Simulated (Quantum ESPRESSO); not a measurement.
# BP (F-43m): functionals and potentials for phonons, part 2 of 4

Wanted: the same phonon run on BP (F-43m) at several levels.

Quantum ESPRESSO 7.5; DFT LDA, scalar-relativistic, plane waves, PseudoDojo norm-conserving pseudopotentials.

So far. Step 2 (A probe with smearing): A gap of 1.3 eV opens on this mesh, so the crystal is taken as an insulator; the start stands at -5.5 GPa. Step 4 (Ground state): The cell stands at -0.044 GPa, close enough for phonons.

### Step 5. Zone-centre response

At q = 0 one unit cell holds all displacements; symmetry groups them into irreducible representations that are solved one by one. The response to a field gives ε∞ and the Born charges, which polar modes need.

Contents of ph.in:

```
phonons
 &inputph
    prefix='x',
    outdir='./tmp',
    fildyn='g.dyn',
    tr2_ph=1.0d-18,
    epsil=.true.,
 /
0.000000000000 0.000000000000 0.000000000000
```

Run with:

```console
$ OMP_NUM_THREADS=1 mpirun -n 4 ph.x -nk 4 -in ph.in > ph.out
```

Output:

```text
[banners, grids, parts of the stress and lines that vanish by symmetry left out]
[banner, memory and clock lines left out]
Program PHONON v.7.5

     ./tmp/x.save/

     IMPORTANT: XC functional enforced from input :
     Exchange-correlation= PW
                           (   1   4   0   0   0   0   0)
     Any further DFT definition will be discarded
     Please, verify this is what you really want

     G-vector sticks info

     Reading collected, re-writing distributed wavefunctions in ./tmp/

     Number and degeneracy of irreps per q-point
       N         xq(1)         xq(2)         xq(3)   N irreps
       1   0.000000000   0.000000000   0.000000000       2
        3   3

     Calculation of q =    0.0000000   0.0000000   0.0000000

     phonons

     bravais-lattice index     =            0
     lattice parameter (alat)  =       5.9960  a.u.
     unit-cell volume          =     152.4309 (a.u.)^3
     number of atoms/cell      =            2
     number of atomic types    =            2
     kinetic-energy cut-off    =      76.0000  Ry
     charge density cut-off    =     304.0000  Ry
     convergence threshold     =      1.0E-18
     beta                      =       0.7000
     number of iterations used =            4
     Exchange-correlation= PW
                           (   1   4   0   0   0   0   0)

     celldm(1)=    5.99601  celldm(2)=    0.00000  celldm(3)=    0.00000
     celldm(4)=    0.00000  celldm(5)=    0.00000  celldm(6)=    0.00000

     crystal axes: (cart. coord. in units of alat)
               a(1) = (  0.0000  0.7071  0.7071 )
               a(2) = (  0.7071  0.0000  0.7071 )
               a(3) = (  0.7071  0.7071  0.0000 )

     reciprocal axes: (cart. coord. in units 2 pi/alat)
               b(1) = ( -0.7071  0.7071  0.7071 )
               b(2) = (  0.7071 -0.7071  0.7071 )
               b(3) = (  0.7071  0.7071 -0.7071 )

     Atoms inside the unit cell:

     Cartesian axes

     site n.  atom      mass           positions (alat units)
        1  B      10.8100   tau(    1) = (    0.00000    0.00000    0.00000  )
        2  P      30.9738   tau(    2) = (    0.35355    0.35355    0.35355  )

     Computing dynamical matrix for
                    q = (   0.0000000   0.0000000   0.0000000 )

     25 Sym.Ops. (with q -> -q+G )

     G cutoff =  276.8466  (  13635 G-vectors)     FFT grid: ( 36, 36, 36)
     number of k points=    29
                       cart. coord. in units 2pi/alat
        k(    1) = (   0.0000000   0.0000000   0.0000000), wk =   0.0039062
        k(    2) = (   0.0883883   0.0883883  -0.0883883), wk =   0.0312500
        k(    3) = (   0.1767767   0.1767767  -0.1767767), wk =   0.0312500
        [... further k-points left out ...]

     PseudoPot. # 1 for B  read from file:
     ./pseudo/B.upf
     Pseudo is Norm-conserving + core correction, Zval =  3.0
     Using radial grid of 1498 points,  4 beta functions with:
                l(1) =   0
                l(2) =   0
                l(3) =   1
                l(4) =   1

     PseudoPot. # 2 for P  read from file:
     ./pseudo/P.upf
     Pseudo is Norm-conserving + core correction, Zval =  5.0
     Using radial grid of 1298 points,  6 beta functions with:
                l(1) =   0
                l(2) =   0
                l(3) =   1
                l(4) =   1
                l(5) =   2
                l(6) =   2

     Mode symmetry, T_d (-43m)  point group:

     Electric field:
     Dielectric constant
     Born effective charges as d Force / d E

     Atomic displacements:
     There are    2 irreducible representations

     Representation     1      3 modes -  To be done

     Representation     2      3 modes -  To be done

     Alpha used in Ewald sum =   2.8000

     Electric Fields Calculation

      iter #   1   av.it.:   6.8
      thresh= 1.000E-02 alpha_mix =  0.700 |ddv_scf|^2 =  1.165E-07

      iter #   2   av.it.:  11.5
      thresh= 3.413E-05 alpha_mix =  0.700 |ddv_scf|^2 =  2.155E-09

      iter #   3   av.it.:  11.7
      thresh= 4.642E-06 alpha_mix =  0.700 |ddv_scf|^2 =  4.943E-11

      iter #   4   av.it.:  11.8
      thresh= 7.031E-07 alpha_mix =  0.700 |ddv_scf|^2 =  2.397E-13

      iter #   5   av.it.:  11.2
      thresh= 4.896E-08 alpha_mix =  0.700 |ddv_scf|^2 =  1.184E-14

      iter #   6   av.it.:  11.3
      thresh= 1.088E-08 alpha_mix =  0.700 |ddv_scf|^2 =  4.797E-17

      iter #   7   av.it.:  11.5
      thresh= 6.926E-10 alpha_mix =  0.700 |ddv_scf|^2 =  1.060E-18

      iter #   8   av.it.:  11.6
      thresh= 1.030E-10 alpha_mix =  0.700 |ddv_scf|^2 =  3.017E-21

     End of electric fields calculation

          Dielectric constant in cartesian axis

          (       9.460632015      -0.000000000       0.000000000 )
          (      -0.000000000       9.460632015       0.000000000 )
          (       0.000000000      -0.000000000       9.460632015 )

          Effective charges (d Force / dE) in cartesian axis without acoustic sum rule applied (asr)

           atom    1  B     Mean Z*:       -0.67681
      Ex  (       -0.67681        0.00000       -0.00000 )
      Ey  (        0.00000       -0.67681        0.00000 )
      Ez  (       -0.00000        0.00000       -0.67681 )
           atom    2  P     Mean Z*:        0.60370
      Ex  (        0.60370        0.00000       -0.00000 )
      Ey  (        0.00000        0.60370        0.00000 )
      Ez  (       -0.00000        0.00000        0.60370 )

          Effective charges Sum: Mean:       -0.07311
             -0.07311        0.00000       -0.00000
              0.00000       -0.07311        0.00000
             -0.00000        0.00000       -0.07311

          Effective charges (d Force / dE) in cartesian axis with asr applied:
           atom    1  B     Mean Z*:       -0.64025
      E*x (       -0.64025        0.00000        0.00000 )
      E*y (        0.00000       -0.64025       -0.00000 )
      E*z (       -0.00000       -0.00000       -0.64025 )
           atom    2  P     Mean Z*:        0.64025
      E*x (        0.64025       -0.00000       -0.00000 )
      E*y (       -0.00000        0.64025        0.00000 )
      E*z (        0.00000        0.00000        0.64025 )

     Representation #   1 modes #   1   2   3

     Self-consistent Calculation

      iter #   1   av.it.:   6.7
      thresh= 1.000E-02 alpha_mix =  0.700 |ddv_scf|^2 =  4.142E-08

      iter #   2   av.it.:  11.8
      thresh= 2.035E-05 alpha_mix =  0.700 |ddv_scf|^2 =  9.455E-10

      iter #   3   av.it.:  11.7
      thresh= 3.075E-06 alpha_mix =  0.700 |ddv_scf|^2 =  6.052E-11

      iter #   4   av.it.:  11.5
      thresh= 7.779E-07 alpha_mix =  0.700 |ddv_scf|^2 =  1.535E-13

      iter #   5   av.it.:  11.6
      thresh= 3.917E-08 alpha_mix =  0.700 |ddv_scf|^2 =  5.681E-15

      iter #   6   av.it.:  12.0
      thresh= 7.537E-09 alpha_mix =  0.700 |ddv_scf|^2 =  1.393E-17

      iter #   7   av.it.:  11.9
      thresh= 3.732E-10 alpha_mix =  0.700 |ddv_scf|^2 =  5.841E-19

     End of self-consistent calculation

     Convergence has been achieved

     Representation #   2 modes #   4   5   6

     Self-consistent Calculation

      iter #   1   av.it.:   6.9
      thresh= 1.000E-02 alpha_mix =  0.700 |ddv_scf|^2 =  4.175E-08

      iter #   2   av.it.:  12.0
      thresh= 2.043E-05 alpha_mix =  0.700 |ddv_scf|^2 =  1.656E-10

      iter #   3   av.it.:  11.8
      thresh= 1.287E-06 alpha_mix =  0.700 |ddv_scf|^2 =  1.003E-11

      iter #   4   av.it.:  12.0
      thresh= 3.167E-07 alpha_mix =  0.700 |ddv_scf|^2 =  6.929E-14

      iter #   5   av.it.:  12.0
      thresh= 2.632E-08 alpha_mix =  0.700 |ddv_scf|^2 =  1.674E-15

      iter #   6   av.it.:  12.1
      thresh= 4.091E-09 alpha_mix =  0.700 |ddv_scf|^2 =  7.074E-18

      iter #   7   av.it.:  11.7
      thresh= 2.660E-10 alpha_mix =  0.700 |ddv_scf|^2 =  2.755E-19

     End of self-consistent calculation

     Convergence has been achieved

     Number of q in the star =    1
     List of q in the star:
          1   0.000000000   0.000000000   0.000000000

          Dielectric constant in cartesian axis

          (       9.460632015      -0.000000000       0.000000000 )
          (      -0.000000000       9.460632015       0.000000000 )
          (       0.000000000      -0.000000000       9.460632015 )

          Effective charges (d Force / dE) in cartesian axis without acoustic sum rule applied (asr)

           atom    1  B     Mean Z*:       -0.67681
      Ex  (       -0.67681        0.00000       -0.00000 )
      Ey  (        0.00000       -0.67681        0.00000 )
      Ez  (       -0.00000        0.00000       -0.67681 )
           atom    2  P     Mean Z*:        0.60370
      Ex  (        0.60370        0.00000       -0.00000 )
      Ey  (        0.00000        0.60370        0.00000 )
      Ez  (       -0.00000        0.00000        0.60370 )

          Effective charges Sum: Mean:       -0.07311
             -0.07311        0.00000       -0.00000
              0.00000       -0.07311        0.00000
             -0.00000        0.00000       -0.07311

          Effective charges (d Force / dE) in cartesian axis with asr applied:
           atom    1  B     Mean Z*:       -0.64025
      E*x (       -0.64025        0.00000        0.00000 )
      E*y (        0.00000       -0.64025       -0.00000 )
      E*z (       -0.00000       -0.00000       -0.64025 )
           atom    2  P     Mean Z*:        0.64025
      E*x (        0.64025       -0.00000       -0.00000 )
      E*y (       -0.00000        0.64025        0.00000 )
      E*z (        0.00000        0.00000        0.64025 )

     Diagonalizing the dynamical matrix

     q = (    0.000000000   0.000000000   0.000000000 )

 **************************************************************************
     freq (    1) =      -0.013589 [THz] =      -0.453295 [cm-1]
     freq (    2) =      -0.013589 [THz] =      -0.453295 [cm-1]
     freq (    3) =      -0.013589 [THz] =      -0.453295 [cm-1]
     freq (    4) =      24.625470 [THz] =     821.417258 [cm-1]
     freq (    5) =      24.625470 [THz] =     821.417258 [cm-1]
     freq (    6) =      24.625470 [THz] =     821.417258 [cm-1]
 **************************************************************************

     Mode symmetry, T_d (-43m)  point group:

     freq (   1-   3) =         -0.5  [cm-1]   --> T_2  G_15 P_4   I+R
     freq (   4-   6) =        821.4  [cm-1]   --> T_2  G_15 P_4   I+R
```

It took 30 s on 4 MPI ranks of Arm Neoverse V1, shared host; 1.9 min of CPU time.

Read from the output:

```yaml
miss_of_the_charge_sum_rule: 0.07311 e
largest_acoustic_frequency_at_the_zone_centre_before_the_sum_rule: -0.45 cm⁻¹
highest_optical_zone_centre_mode_no_lo_to_term: 821.4 cm⁻¹
lowest_optical_zone_centre_mode: 821.4 cm⁻¹
mean_high_frequency_dielectric_constant: 9.461
largest_born_charge_in_size_third_of_the_trace: 0.6768 e
```

Born charge (rows field, columns displacement), before the sum rule (e), principal values of the symmetric part by kind of site:

```
atom  atoms with these values      low   middle     high     mean
  B1                        1  -0.6768  -0.6768  -0.6768  -0.6768
  P2                        1   0.6037   0.6037   0.6037   0.6037
```

In full for B1:

```
-0.6768  0.0000  0.0000
 0.0000 -0.6768  0.0000
 0.0000  0.0000 -0.6768
```

High-frequency dielectric tensor:

```
9.46 0.00 0.00
0.00 9.46 0.00
0.00 0.00 9.46
```

The acoustic modes at Γ come out as far as 0.5 cm⁻¹ from zero, where they should vanish, a small numerical error; the Born charges miss their sum rule by 0.073 e, too much: mesh or cutoff is short for the field response.

### Step 6. Modes with the sum rule

A rigid shift of the crystal must cost nothing, but grids and finite bases break this; the acoustic sum rule is imposed before the matrix is diagonalised again. With Born charges the intensities follow, and the static dielectric tensor.

Contents of dynmat.in:

```
 &input
    fildyn='g.dyn',
    asr='simple',
    fileig='dynmat.eig',
    lperm=.true.,
 /
```

Run with:

```console
$ dynmat.x -in dynmat.in > dynmat.out
```

Output:

```text
[banner, memory and clock lines left out]
Program DYNMAT v.7.5

     Reading Dynamical Matrix from file g.dyn
     ...Force constants read
     ...epsilon and Z* read
     A direction for q was not specified:TO-LO splitting will be absent

     Polarizability (A^3 units)
     multiply by 0.261766 for Clausius-Mossotti correction
        15.207905   -0.000000    0.000000
        -0.000000   15.207905   -0.000000
         0.000000    0.000000   15.207905

     IR activities are in (D/A)^2/amu units

# mode   [cm-1]    [THz]      IR
    1     -0.00   -0.0000    0.0000
    2      0.00    0.0000    0.0000
    3      0.00    0.0000    0.0000
    4    821.42   24.6255    1.1802
    5    821.42   24.6255    1.1802
    6    821.42   24.6255    1.1802

Electronic dielectric permittivity tensor (relative, adimensional)
         9.460632   -0.000000    0.000000
        -0.000000    9.460632   -0.000000
         0.000000    0.000000    9.460632

 ... with zone-center polar mode contributions
         9.625793    0.000000    0.000000
         0.000000    9.625793    0.000000
         0.000000    0.000000    9.625793
```

Elapsed: 0.46 s, on 1 thread.

This step gave:

* mean static dielectric constant: 9.626

Unit eigenvectors of the mass-weighted matrix after the sum rule; no LO-TO term. Modes at Γ, with each element's share of the kinetic energy:

```
mode  frequency (cm⁻¹)  symmetry  B %  P %
   1               0.0  acoustic   26   74
   2               0.0  acoustic   26   74
   3               0.0  acoustic   26   74
   4             821.4        T2   74   26
   5             821.4        T2   74   26
   6             821.4        T2   74   26
```

Displacements in mode 5 (821.4 cm⁻¹), the largest set to 1:
```
B1   0.00  0.00  1.00
P2   0.00  0.00 -0.35
```

Degenerate modes summed, no LO-TO term. Lines of the infrared spectrum (strongest = 100):

```
position (cm⁻¹)  lines merged  label  IR intensity, relative
            821             3     T2                     100
```

Static dielectric tensor (ions relaxed, fixed cell):

```
9.63 0.00 0.00
0.00 9.63 0.00
0.00 0.00 9.63
```

The rule moves no optical mode by more than 0.1 cm⁻¹.

### Step 7. Modes along a direction of q (1 0 0)

A longitudinal polar mode sets up a macroscopic field that stiffens it; the term hangs on the direction from which q goes to zero.

Contents of dynmat.in:

```
 &input
    fildyn='g.dyn',
    asr='simple',
    fileig='dynmat.eig',
    q(1)=1.0,
    q(2)=0.0,
    q(3)=0.0,
 /
```

Run with:

```console
$ dynmat.x -in dynmat.in > dynmat.out
```

Output:

```text
[banner, memory and clock lines left out]
Program DYNMAT v.7.5

     Reading Dynamical Matrix from file g.dyn
     ...Force constants read
     ...epsilon and Z* read

     Polarizability (A^3 units)
     multiply by 0.261766 for Clausius-Mossotti correction
        15.207905   -0.000000    0.000000
        -0.000000   15.207905   -0.000000
         0.000000    0.000000   15.207905

     IR activities are in (D/A)^2/amu units

# mode   [cm-1]    [THz]      IR
    1      0.00    0.0000    0.0000
    2      0.00    0.0000    0.0000
    3      0.00    0.0000    0.0000
    4    821.42   24.6255    1.1802
    5    821.42   24.6255    1.1802
    6    828.56   24.8395    1.1802
```

It took 0.44 s on 1 thread.

This step gave:

* highest mode moved by the LO-TO term: 828.6 cm⁻¹

Zone-centre frequencies as printed; negative means imaginary. Modes:

```
mode  frequency (cm⁻¹)
   1                 0
   2                 0
   3                 0
   4             821.4
   5             821.4
   6             828.6
```

The field moves one mode, from 821 to 829 cm⁻¹; the others stay.

### Step 8. Relaxing the cell and atoms, PBE, PseudoDojo NC

Each level has its own equilibrium cell, and frequencies belong to that cell.

The potential files change with the level, under the same file names as before.

This step: DFT PBE, scalar-relativistic, plane waves, PseudoDojo norm-conserving pseudopotentials (Quantum ESPRESSO 7.5).

Contents of relax.in:

```
 &control
    calculation='vc-relax',
    prefix='x',
    outdir='./tmp',
    pseudo_dir='./pseudo',
    tprnfor=.true.,
    tstress=.true.,
    forc_conv_thr=2.0d-05,
    etot_conv_thr=1.0d-07,
    nstep=40,
 /
 &system
    ibrav=0,
    nat=2,
    ntyp=2,
    ecutwfc=91,
    occupations='fixed',
    nbnd=6,
 /
 &electrons
    conv_thr=1.0d-11,
    mixing_beta=0.7,
    electron_maxstep=100,
 /
 &ions
 /
 &cell
    press_conv_thr=0.2,
 /
ATOMIC_SPECIES
 B      10.8100  B.upf
 P      30.9738  P.upf
CELL_PARAMETERS angstrom
     0.000000000    2.243617474    2.243617474
     2.243617474    0.000000000    2.243617474
     2.243617474    2.243617474    0.000000000
ATOMIC_POSITIONS crystal
 B      0.000000000   0.000000000   0.000000000
 P      0.250000000   0.250000000   0.250000000
K_POINTS automatic
 10 10 10 0 0 0
```

Run with:

```console
$ OMP_NUM_THREADS=1 mpirun -n 4 pw.x -nk 4 -in relax.in > relax.out
```

Output:

```text
[banners, grids, parts of the stress and lines that vanish by symmetry left out]
[banner, memory and clock lines left out]
Program PWSCF v.7.5

[...]
kinetic-energy cutoff     =      91.0000  Ry
     charge density cutoff     =     364.0000  Ry
     scf convergence threshold =      1.0E-11
[...]
energy convergence thresh.=      1.0E-07
     force convergence thresh. =      2.0E-05
     press convergence thresh. =      2.0E-01
     Exchange-correlation= PBE
                           (   1   4   3   4   0   0   0)
[...]
24 Sym. Ops. (no inversion) found
[...]
number of k points=    47
[...]
End of self-consistent calculation
[...]
highest occupied, lowest unoccupied level (ev):     9.7038   10.9106
!    total energy              =     -19.79237626 Ry
[...]
convergence has been achieved in  10 iterations
[...]
Exchange-correlation= PBE
                           (   1   4   3   4   0   0   0)
[...]
24 Sym. Ops. (no inversion) found
[...]
number of k points=    47
[...]
c_bands:  1 eigenvalues not converged
     c_bands:  1 eigenvalues not converged
     c_bands:  1 eigenvalues not converged
     c_bands:  1 eigenvalues not converged
     c_bands:  1 eigenvalues not converged
     c_bands:  2 eigenvalues not converged
[...]
End of self-consistent calculation
[...]
highest occupied, lowest unoccupied level (ev):     9.1568   10.4165
!    total energy              =     -19.79379569 Ry
[...]
convergence has been achieved in  12 iterations
[...]
atom    1 type  1   force =    -0.00000000   -0.00000000    0.00000000
     atom    2 type  2   force =     0.00000000    0.00000000   -0.00000000
     Total force =     0.000000     Total SCF correction =     0.000000
[...]
total   stress  (Ry/bohr**3)                   (kbar)     P=       -0.01
[...]
XML data file, charge density, pseudopotentials, collected wavefunctions
```

Elapsed: 19 s, on 4 MPI ranks.

The steps of the relaxation:

```
step  energy less that of the first step (eV)  largest force (eV/Å)  pressure (GPa)  volume (Å³)
   1                                   0.0000                0.0000            6.94        22.59
   2                                  -0.0190                0.0000            0.77        23.40
   3                                  -0.0193                0.0000            0.04        23.50
   4                                  -0.0193                0.0000            0.00        23.51
   5                                  -0.0193                0.0000            0.00        23.51
```

```
conventional cell, symmetrised  before  after  change
                         a (Å)   4.487  4.547  +1.3 %
                         b (Å)   4.487  4.547  +1.3 %
                         c (Å)   4.487  4.547  +1.3 %
              volume (Å³/atom)   11.29  11.75  +4.1 %
```

Final coordinates:

```cif
data_structure
_symmetry_space_group_name_H-M 'P 1'
_symmetry_Int_Tables_number 1
_cell_length_a 3.2154
_cell_length_b 3.2154
_cell_length_c 3.2154
_cell_angle_alpha 60.000
_cell_angle_beta 60.000
_cell_angle_gamma 60.000
_cell_volume 23.51
loop_
_atom_site_label
_atom_site_type_symbol
_atom_site_fract_x
_atom_site_fract_y
_atom_site_fract_z
_atom_site_occupancy
B1 B 0.00000 0.00000 0.00000 1
P2 P 0.25000 0.25000 0.25000 1
```

Numbers from this step:

| Item | Value |
| --- | --- |
| volume per atom | 11.75 Å³ |
| pressure | -0.001 GPa |
| gap on the k-mesh | 1.260 eV |

The volume changes by +4.1 % from the cell with which this run began.

(Part 2 of 4 ends here.)

[Host names and launcher messages were left out of these logs when they were recorded.]

[Logs are printed without paths, hosts, clocks, repeated set-up lines and the standing remarks that a program may print on its own settings, such as how far it seeks lower states.]

[Hosts, paths, dates, database ids (printed as entryN), source tags and the programs' standing remarks are cut or masked in the printed files.]
